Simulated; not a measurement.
# Bands by layer and vacuum level of monolayer HfNCl, part 3 of 4

How far below the vacuum do the levels of monolayer HfNCl lie, and where along the normal do they sit? Spin–orbit coupling is left out of the bands unless a step names it.

DFT, PBEsol, plane-wave PAW, default files, scalar-relativistic.

So far, gap on the k-mesh (eV): step 2 (relaxation) 2.34; step 3 (layer-resolved bands, DOS and potential) 2.34.

## 4. Field of 0.05 V/Å

A field of 0.05 V/Å is put across the sheet, as a gate would, with the atoms held; the dipole correction keeps the images out.

input.yaml

```yaml
crystal:
  lattice:
    - [3.5645868965, -3.0e-10, 0.0]
    - [-1.782293448, 3.0870228065, 0.0]
    - [0.0, 0.0, 21.2052067751]
  atoms:
    - { symbol: Cl, position: [0.3333333333, 0.6666666667, 0.6446579542] }
    - { symbol: Hf, position: [0.6666666667, 0.3333333333, 0.5607575881] }
    - { symbol: "N", position: [0.0, 0.0, 0.5401408219] }
    - { symbol: "N", position: [0.6666666667, 0.3333333333, 0.4598591781] }
    - { symbol: Hf, position: [0.0, 0.0, 0.4392424119] }
    - { symbol: Cl, position: [0.3333333333, 0.6666666667, 0.3553420458] }
kpoints:
  mp_grid: { grid: [12, 12, 1] }
  band_path:
    path:
      - [0.3333333333333, 0.3333333333333, 0.0]
      - [0.0, 0.0, 0.0]
      - [0.5, 0.0, 0.0]
      - [0.3333333333333, 0.3333333333333, 0.0]
    npoints: 16
scf:
  occupations: { method: fermi_dirac, width: 0.02 }
  n_extra_bands: 8
hamiltonian:
  xc: pbesol
  pseudopotentials: { kind: paw }
output:
  forces: true
  write_potential: true
  volumetric_format: []
  fatbands: true
efield:
  axis: 3
  dipole_correction: true
  amplitude: 0.05
```

Launch:

```
$ dft run input.yaml --threads 4 --pin off --max-ram 11264MiB --backend cpu --events-out ev --progress --plain --runs-dir out
```

Numbers of over 12 decimals in the logs are rounded to 6 here.

Log:

```text
[...]
Crystal: 6 atoms, lattice volume = 233.341 Å³
Basis set: ecut = 420 eV, 4493 PW (Γ), exchange–correlation on 48×48×288 points (8 copies of the dense FFT grid, shifted against one another)
Bands: 46, of which v1, the nominal top of the filled ones, is band 38 counted from 1 (37 counted from 0)
Symmetry: 6 space group operations
k-points: 19 of 144 (time reversal used)
[...]
SCF iter   1: F=—  HF=-34092.965506 eV  |F-HF|=—  |Δ(HF+E_count)|=         —  Δρ=8.89e-2  dr2=2.62e1  ethr=3.10e-3  p=0.024 e·Å  D=1.87e-2 V/Å  ΔV_dip=-0.40 eV  dr2_dipole=1.13e-4  V_vac-E_F(+/−)=8.06/7.54 eV  ⟨swp⟩=7.1  Hψ=3543  notcnv=0
efield: sawtooth ramp at fractional position 0.9500 (placed from the atoms, in the widest stretch of the axis that holds none; the zero of the levels goes with the place), width 0.1000; the density the first Hamiltonian is built on has a dipole p = 0.024 e·Å; the dipole correction subtracts the counter field D = 1.87e-2 V/Å, which shifts the + side's vacuum level by -0.40 eV against the − side's; the planar-averaged density in the ramp window peaks in size at 2.8e-7 e/Å³
[...]
SCF iter   2: F=—  HF=-34086.751590 eV  |F-HF|=—  |Δ(HF+E_count)|=    6.21e0  Δρ=4.11e-2  dr2=2.61e0  ethr=3.10e-3  p=0.020 e·Å  D=1.58e-2 V/Å  ΔV_dip=-0.34 eV  dr2_dipole=3.95e-5  V_vac-E_F(+/−)=5.42/4.84 eV  ⟨swp⟩=3.7  Hψ=2261  notcnv=0  defer=48
[...]
SCF iter  11: F=-34086.110164 eV  HF=-34086.110164 eV  |F-HF|=1.12e-9  |Δ(HF+E_count)|=   2.02e-8  Δρ=2.19e-6  dr2=8.43e-9  ethr=1.32e-10  p=0.021 e·Å  D=1.64e-2 V/Å  ΔV_dip=-0.35 eV  dr2_dipole=8.87e-11  V_vac-E_F(+/−)=5.76/5.19 eV  ⟨swp⟩=21.1  Hψ=8477  notcnv=0
SCF 1 converged in 11 iterations: F = -34086.110164 eV  dr2 = 8.43e-9
[...]
efield: sawtooth ramp at fractional position 0.9500 (kept from the solve that this one continues, or follows in the run), width 0.1000; the density the first Hamiltonian is built on has a dipole p = 0.021 e·Å; the dipole correction subtracts the counter field D = 1.64e-2 V/Å, which shifts the + side's vacuum level by -0.35 eV against the − side's; the planar-averaged density in the ramp window peaks in size at 5.4e-7 e/Å³
SCF converged after 11 iterations
Free energy (F): -34086.110164 eV
[...]
Internal energy: -34086.110164 eV  (E = F + TS)
E sigma→0 (E₀):  -34086.110164 eV
Fermi energy:    2.015680 eV
Dipole field:    D = 0.016460 V/Å  (p = 0.021225 e·Å, saw-weighted, corrected)
Work function:   not extracted (applied field tilts the vacuum); planar V_es + V_field profile in the machine report
Levels:          The Fermi level and band energies are counted from a zero that moves with the ramp; work functions are not
[...]
--- Forces (eV/Å), atoms counted from 1 ---
  atom   1  Cl     0.00000000     0.00000000     0.05450584
  atom   2  Hf     0.00000000     0.00000000     0.07253432
  atom   3  N     -0.00000000     0.00000000    -0.00546774
  atom   4  N      0.00000000     0.00000000    -0.03353025
  atom   5  Hf    -0.00000000     0.00000000    -0.01086224
  atom   6  Cl    -0.00000000    -0.00000000    -0.07719157
  max |Σ_I F_I| component: 1.16e-5 eV/Å
--- Band table (eV; the first three rows and the last of 19) ---
  k-point 0: bands = [... 34 lower, -0.4751, -0.4016, -0.4016, 0.8357, 4.2961, 4.2961, 4.7159, 5.4962, ... 4 higher]
  k-point 1: bands = [... 34 lower, -0.5977, -0.5838, -0.3949, 0.8336, 4.3568, 4.3696, 4.7693, 5.5624, ... 4 higher]
  k-point 2: bands = [... 34 lower, -0.8308, -0.8037, -0.4400, 0.7096, 4.4913, 4.5068, 5.0491, 5.7331, ... 4 higher]
  k-point 18: bands = [... 34 lower, -1.3529, -0.4593, -0.4477, 0.7435, 3.1719, 4.4392, 6.2744, 6.2893, ... 4 higher]
```

Run time: 16 s. Hardware: 4 threads of Arm Neoverse V2, shared host; peak memory 0.68 GiB.

This step gave:

- free energy: -34086.1102 eV
- symmetry operations: 6
- gap on the path: 2.332 eV
- least direct gap on the path: 2.428 eV
- valence top on path: 0.0044 eV
- dipole of the cell along the normal: 0.021 e*A

Electronic bands along the path, in eV, zero at the valence-band maximum; v1 is the highest filled band, c1 the lowest empty one:

| point | v4 | v3 | v2 | v1 | c1 | c2 | c3 |
| --- | --- | --- | --- | --- | --- | --- | --- |
| K | -2.19 | -1.29 | -1.28 | -0.09 | 2.34 | 3.60 | 5.44 |
| halfway | -1.71 | -1.46 | -1.38 | -0.41 | 3.67 | 4.23 | 4.78 |
| Γ | -1.31 | -1.24 | -1.24 | 0.00 | 3.46 | 3.46 | 3.88 |
| halfway | -1.88 | -1.56 | -1.28 | -0.34 | 3.85 | 3.86 | 4.56 |
| M | -2.18 | -1.29 | -0.61 | -0.51 | 3.54 | 4.32 | 4.65 |
| halfway | -1.89 | -1.58 | -0.74 | -0.31 | 2.77 | 4.06 | 5.12 |
| K | -2.19 | -1.29 | -1.28 | -0.09 | 2.34 | 3.60 | 5.44 |

The two runs compared:

| quantity | this run | base run | difference |
| --- | --- | --- | --- |
| gap on the k-mesh (eV) | 2.3362 | 2.3363 | -8.5e-5 |

The path shows an indirect gap of 2.33 eV (valence top between K and Γ, conduction bottom at K). The least direct gap is 2.43 eV.

## 5. Field of 0.1 V/Å

A field of 0.1 V/Å is put across the sheet, as a gate would, with the atoms held; the dipole correction keeps the images out.

Edit input.yaml of step 4 so:

```diff
@@ -35,2 +35,2 @@
   dipole_correction: true
-  amplitude: 0.05
+  amplitude: 0.1
```

Log:

```text
[...]
Crystal: 6 atoms, lattice volume = 233.341 Å³
Basis set: ecut = 420 eV, 4493 PW (Γ), exchange–correlation on 48×48×288 points (8 copies of the dense FFT grid, shifted against one another)
Bands: 46, of which v1, the nominal top of the filled ones, is band 38 counted from 1 (37 counted from 0)
Symmetry: 6 space group operations
k-points: 19 of 144 (time reversal used)
[...]
SCF iter   1: F=—  HF=-34092.967180 eV  |F-HF|=—  |Δ(HF+E_count)|=         —  Δρ=8.89e-2  dr2=2.62e1  ethr=3.10e-3  p=0.048 e·Å  D=3.73e-2 V/Å  ΔV_dip=-0.79 eV  dr2_dipole=4.48e-4  V_vac-E_F(+/−)=8.30/7.26 eV  ⟨swp⟩=7.1  Hψ=3542  notcnv=0
[...]
SCF iter  11: F=-34086.111754 eV  HF=-34086.111754 eV  |F-HF|=1.83e-8  |Δ(HF+E_count)|=   4.34e-9  Δρ=3.11e-6  dr2=2.39e-8  ethr=1.32e-10  p=0.042 e·Å  D=3.29e-2 V/Å  ΔV_dip=-0.70 eV  dr2_dipole=2.48e-9  V_vac-E_F(+/−)=6.03/4.89 eV  ⟨swp⟩=21.5  Hψ=8803  notcnv=0
SCF 1 converged in 11 iterations: F = -34086.111754 eV  dr2 = 2.39e-8
[...]
WARN: The output density's exchange-correlation potential varies sharply where the density is thin. Do not read a vacuum level from v_tot or v_xc, or from such a field of the output density. On a cell that repeats whose density bears no net charge and no dipole along the vacuum's axis use v_es (v_loc + v_h of the components); under efield.dipole_correction with no amplitude use v_es + v_field, which holds any externa [...]
SCF converged after 11 iterations
Free energy (F): -34086.111754 eV
[...]
Internal energy: -34086.111754 eV  (E = F + TS)
E sigma→0 (E₀):  -34086.111754 eV
Fermi energy:    2.015489 eV
Dipole field:    D = 0.032952 V/Å  (p = 0.042493 e·Å, saw-weighted, corrected)
Work function:   not extracted (applied field tilts the vacuum); planar V_es + V_field profile in the machine report
[...]
--- Forces (eV/Å), atoms counted from 1 ---
  atom   1  Cl     0.00000000     0.00000000     0.04333115
  atom   2  Hf     0.00000000     0.00000000     0.10340653
  atom   3  N     -0.00000000     0.00000000    -0.02502380
  atom   4  N      0.00000000     0.00000000    -0.05303669
  atom   5  Hf    -0.00000000    -0.00000000     0.02004372
  atom   6  Cl    -0.00000000    -0.00000000    -0.08876165
  max |Σ_I F_I| component: 4.07e-5 eV/Å
--- Band table (eV; the first three rows and the last of 19) ---
  k-point 0: bands = [... 34 lower, -0.4877, -0.3893, -0.3893, 0.8356, 4.2958, 4.2958, 4.7153, 5.4962, ... 4 higher]
  k-point 1: bands = [... 34 lower, -0.6028, -0.5792, -0.3901, 0.8335, 4.3565, 4.3692, 4.7690, 5.5623, ... 4 higher]
  k-point 2: bands = [... 34 lower, -0.8331, -0.8019, -0.4378, 0.7096, 4.4908, 4.5065, 5.0490, 5.7330, ... 4 higher]
  k-point 18: bands = [... 34 lower, -1.3466, -0.4651, -0.4420, 0.7433, 3.1716, 4.4391, 6.2666, 6.2965, ... 4 higher]
```

Run time: 17 s. Hardware: 4 threads; peak memory 0.68 GiB; 65 s of CPU time.

Numbers from this step:

```
free energy                         : -34086.1118 eV
Fermi energy                        : 2.015 eV
dipole of the cell along the normal : 0.042 e*A
```

The electronic bands at the labelled points (eV, zero at the valence-band maximum; v1 is the highest filled band, c1 the lowest empty one):

```
  point     v4     v3     v2     v1    c1    c2    c3
      K  -2.18  -1.30  -1.28  -0.09  2.34  3.60  5.43
halfway  -1.71  -1.46  -1.38  -0.41  3.67  4.23  4.78
      Γ  -1.32  -1.23  -1.23   0.00  3.46  3.46  3.88
halfway  -1.88  -1.56  -1.28  -0.34  3.85  3.86  4.56
      M  -2.17  -1.29  -0.61  -0.51  3.54  4.32  4.65
halfway  -1.89  -1.58  -0.74  -0.31  2.77  4.06  5.12
      K  -2.18  -1.30  -1.28  -0.09  2.34  3.60  5.43
```

Side by side:

```
              quantity  this run  base run  difference
gap on the k-mesh (eV)    2.3359    2.3363     -3.1e-4
```

The value for the gap on the k-mesh stays at 2.34 eV, as in step 4 (changed since: field along the normal (V/Å) 0.1).

## 6. Field of 0.2 V/Å

A field of 0.2 V/Å is put across the sheet, as a gate would, with the atoms held; the dipole correction keeps the images out.

Edit input.yaml of step 5 so:

```diff
@@ -35,2 +35,2 @@
   dipole_correction: true
-  amplitude: 0.1
+  amplitude: 0.2
```

Log:

```text
[...]
Crystal: 6 atoms, lattice volume = 233.341 Å³
Basis set: ecut = 420 eV, 4493 PW (Γ), exchange–correlation on 48×48×288 points (8 copies of the dense FFT grid, shifted against one another)
Bands: 46, of which v1, the nominal top of the filled ones, is band 38 counted from 1 (37 counted from 0)
Symmetry: 6 space group operations
k-points: 19 of 144 (time reversal used)
[...]
SCF iter   1: F=—  HF=-34092.973872 eV  |F-HF|=—  |Δ(HF+E_count)|=         —  Δρ=8.89e-2  dr2=2.62e1  ethr=3.10e-3  p=0.096 e·Å  D=7.47e-2 V/Å  ΔV_dip=-1.58 eV  dr2_dipole=1.78e-3  V_vac-E_F(+/−)=8.79/6.70 eV  ⟨swp⟩=7.1  Hψ=3563  notcnv=0
[...]
SCF iter  11: F=-34086.118118 eV  HF=-34086.118119 eV  |F-HF|=6.76e-8  |Δ(HF+E_count)|=   2.06e-8  Δρ=5.38e-6  dr2=7.81e-8  ethr=1.32e-10  p=0.085 e·Å  D=6.58e-2 V/Å  ΔV_dip=-1.40 eV  dr2_dipole=5.48e-9  V_vac-E_F(+/−)=6.57/4.29 eV  ⟨swp⟩=21.8  Hψ=8865  notcnv=0
SCF 1 converged in 11 iterations: F = -34086.118118 eV  dr2 = 7.81e-8
[...]
SCF converged after 11 iterations
Free energy (F): -34086.118118 eV
[...]
Internal energy: -34086.118118 eV  (E = F + TS)
E sigma→0 (E₀):  -34086.118118 eV
Fermi energy:    2.014754 eV
Dipole field:    D = 0.065882 V/Å  (p = 0.084957 e·Å, saw-weighted, corrected)
Work function:   not extracted (applied field tilts the vacuum); planar V_es + V_field profile in the machine report
[...]
--- Forces (eV/Å), atoms counted from 1 ---
  atom   1  Cl     0.00000000     0.00000000     0.02145251
  atom   2  Hf     0.00000000     0.00000000     0.16505757
  atom   3  N     -0.00000000     0.00000000    -0.06409809
  atom   4  N      0.00000000     0.00000000    -0.09201587
  atom   5  Hf    -0.00000000    -0.00000000     0.08175835
  atom   6  Cl     0.00000000    -0.00000000    -0.11222664
  max |Σ_I F_I| component: 7.22e-5 eV/Å
--- Band table (eV; the first three rows and the last of 19) ---
  k-point 0: bands = [... 34 lower, -0.5207, -0.3574, -0.3574, 0.8353, 4.2946, 4.2946, 4.7130, 5.4960, ... 4 higher]
  k-point 1: bands = [... 34 lower, -0.6211, -0.5626, -0.3729, 0.8333, 4.3553, 4.3677, 4.7678, 5.5622, ... 4 higher]
  k-point 2: bands = [... 34 lower, -0.8422, -0.7948, -0.4295, 0.7095, 4.4890, 4.5053, 5.0487, 5.7329, ... 4 higher]
  k-point 18: bands = [... 34 lower, -1.3339, -0.4768, -0.4307, 0.7427, 3.1703, 4.4390, 6.2504, 6.3101, ... 4 higher]
```

The job ended after 17 s (4 threads; peak memory 0.68 GiB).

Numbers from this step:

| Property | Result |
| --- | --- |
| free energy | -34086.1181 eV |
| gap on the k-mesh | 2.335 eV |
| gap on the path | 2.330 eV |
| valence top on path | 0.0045 eV |
| dipole of the cell along the normal | 0.085 e*A |

Electronic bands along the path, in eV, zero at the valence-band maximum; v1 is the highest filled band, c1 the lowest empty one:

```csv
point,v4,v3,v2,v1,c1,c2,c3
K,-2.17,-1.31,-1.27,-0.09,2.33,3.60,5.42
halfway,-1.71,-1.46,-1.38,-0.41,3.67,4.23,4.78
Γ,-1.36,-1.19,-1.19,0.00,3.46,3.46,3.88
halfway,-1.89,-1.55,-1.28,-0.34,3.85,3.86,4.56
M,-2.15,-1.29,-0.61,-0.51,3.54,4.32,4.65
halfway,-1.89,-1.58,-0.74,-0.31,2.77,4.06,5.12
K,-2.17,-1.31,-1.27,-0.09,2.33,3.60,5.42
```

The two runs compared:

```
              quantity  this run  base run  difference
gap on the k-mesh (eV)    2.3350    2.3363    -0.00124
```

On this path the gap is indirect, 2.33 eV, with the valence top between K and Γ and the conduction bottom at K. The least direct gap is 2.43 eV.

## 7. Field of 0.3 V/Å

A field of 0.3 V/Å is put across the sheet, as a gate would, with the atoms held; the dipole correction keeps the images out.

Edit input.yaml of step 6 so:

```diff
@@ -35,2 +35,2 @@
   dipole_correction: true
-  amplitude: 0.2
+  amplitude: 0.3
```

Log:

```text
[...]
Crystal: 6 atoms, lattice volume = 233.341 Å³
Basis set: ecut = 420 eV, 4493 PW (Γ), exchange–correlation on 48×48×288 points (8 copies of the dense FFT grid, shifted against one another)
Bands: 46, of which v1, the nominal top of the filled ones, is band 38 counted from 1 (37 counted from 0)
Symmetry: 6 space group operations
k-points: 19 of 144 (time reversal used)
[...]
SCF iter   1: F=—  HF=-34092.985016 eV  |F-HF|=—  |Δ(HF+E_count)|=         —  Δρ=8.89e-2  dr2=2.63e1  ethr=3.10e-3  p=0.144 e·Å  D=1.12e-1 V/Å  ΔV_dip=-2.38 eV  dr2_dipole=4.01e-3  V_vac-E_F(+/−)=9.28/6.14 eV  ⟨swp⟩=7.1  Hψ=3593  notcnv=0
[...]
SCF iter  11: F=-34086.128726 eV  HF=-34086.128726 eV  |F-HF|=7.84e-8  |Δ(HF+E_count)|=   1.68e-8  Δρ=5.74e-6  dr2=8.79e-8  ethr=1.32e-10  p=0.127 e·Å  D=9.87e-2 V/Å  ΔV_dip=-2.09 eV  dr2_dipole=4.61e-9  V_vac-E_F(+/−)=7.11/3.68 eV  ⟨swp⟩=21.8  Hψ=8945  notcnv=0
SCF 1 converged in 11 iterations: F = -34086.128726 eV  dr2 = 8.79e-8
[...]
SCF converged after 11 iterations
Free energy (F): -34086.128726 eV
[...]
Internal energy: -34086.128726 eV  (E = F + TS)
E sigma→0 (E₀):  -34086.128726 eV
Fermi energy:    2.013538 eV
Dipole field:    D = 0.098788 V/Å  (p = 0.127390 e·Å, saw-weighted, corrected)
Work function:   not extracted (applied field tilts the vacuum); planar V_es + V_field profile in the machine report
[...]
--- Forces (eV/Å), atoms counted from 1 ---
  atom   1  Cl     0.00000000     0.00000000     0.00011492
  atom   2  Hf     0.00000000     0.00000000     0.22661910
  atom   3  N     -0.00000000     0.00000000    -0.10309513
  atom   4  N      0.00000000     0.00000000    -0.13086963
  atom   5  Hf    -0.00000000     0.00000000     0.14334321
  atom   6  Cl    -0.00000000     0.00000000    -0.13617858
  max |Σ_I F_I| component: 6.61e-5 eV/Å
--- Band table (eV; the first three rows and the last of 19) ---
  k-point 0: bands = [... 34 lower, -0.5573, -0.3229, -0.3229, 0.8348, 4.2926, 4.2926, 4.7092, 5.4957, ... 4 higher]
  k-point 1: bands = [... 34 lower, -0.6469, -0.5394, -0.3489, 0.8330, 4.3533, 4.3652, 4.7659, 5.5619, ... 4 higher]
  k-point 2: bands = [... 34 lower, -0.8564, -0.7836, -0.4163, 0.7094, 4.4859, 4.5033, 5.0481, 5.7326, ... 4 higher]
  k-point 18: bands = [... 34 lower, -1.3211, -0.4886, -0.4194, 0.7417, 3.1682, 4.4388, 6.2334, 6.3229, ... 4 higher]
```

It took 17 s on 4 threads; peak memory 0.68 GiB.

Numbers from this step:

* free energy: -34086.1287 eV
* Fermi energy: 2.014 eV
* gap on the k-mesh: 2.333 eV
* gap on the path: 2.329 eV
* least direct gap on the path: 2.426 eV
* valence top on path: 0.0047 eV
* dipole of the cell along the normal: 0.127 e*A

The electronic bands at the labelled points (eV, zero at the valence-band maximum; v1 is the highest filled band, c1 the lowest empty one):

```csv
point,v4,v3,v2,v1,c1,c2,c3
K,-2.16,-1.32,-1.25,-0.09,2.33,3.60,5.40
halfway,-1.71,-1.45,-1.38,-0.41,3.67,4.23,4.78
Γ,-1.39,-1.16,-1.16,0.00,3.46,3.46,3.87
halfway,-1.89,-1.54,-1.27,-0.34,3.85,3.86,4.56
M,-2.13,-1.28,-0.61,-0.51,3.53,4.31,4.65
halfway,-1.89,-1.58,-0.74,-0.31,2.77,4.06,5.12
K,-2.16,-1.32,-1.25,-0.09,2.33,3.60,5.40
```

The two runs compared:

```csv
quantity,this run,base run,difference
gap on the k-mesh (eV),2.3334,2.3363,-0.00282
```

On this path the gap is indirect, 2.33 eV, with the valence top between Γ and M and the conduction bottom at K. The least direct gap is 2.43 eV.

(Part 3 of 4 ends here.)

[Logs are printed without paths, hosts, clocks, repeated set-up lines and the standing remarks that a program may print on its own settings, such as how far it seeks lower states.]

[Hosts, paths, dates, database ids (printed as entryN), source tags and the programs' standing remarks are cut or masked in the printed files.]

[Maps of the electrostatic potential energy from the program leave out the sawtooth potential of an applied field or a dipole correction, so their vacuum need not be flat; work functions include it.]
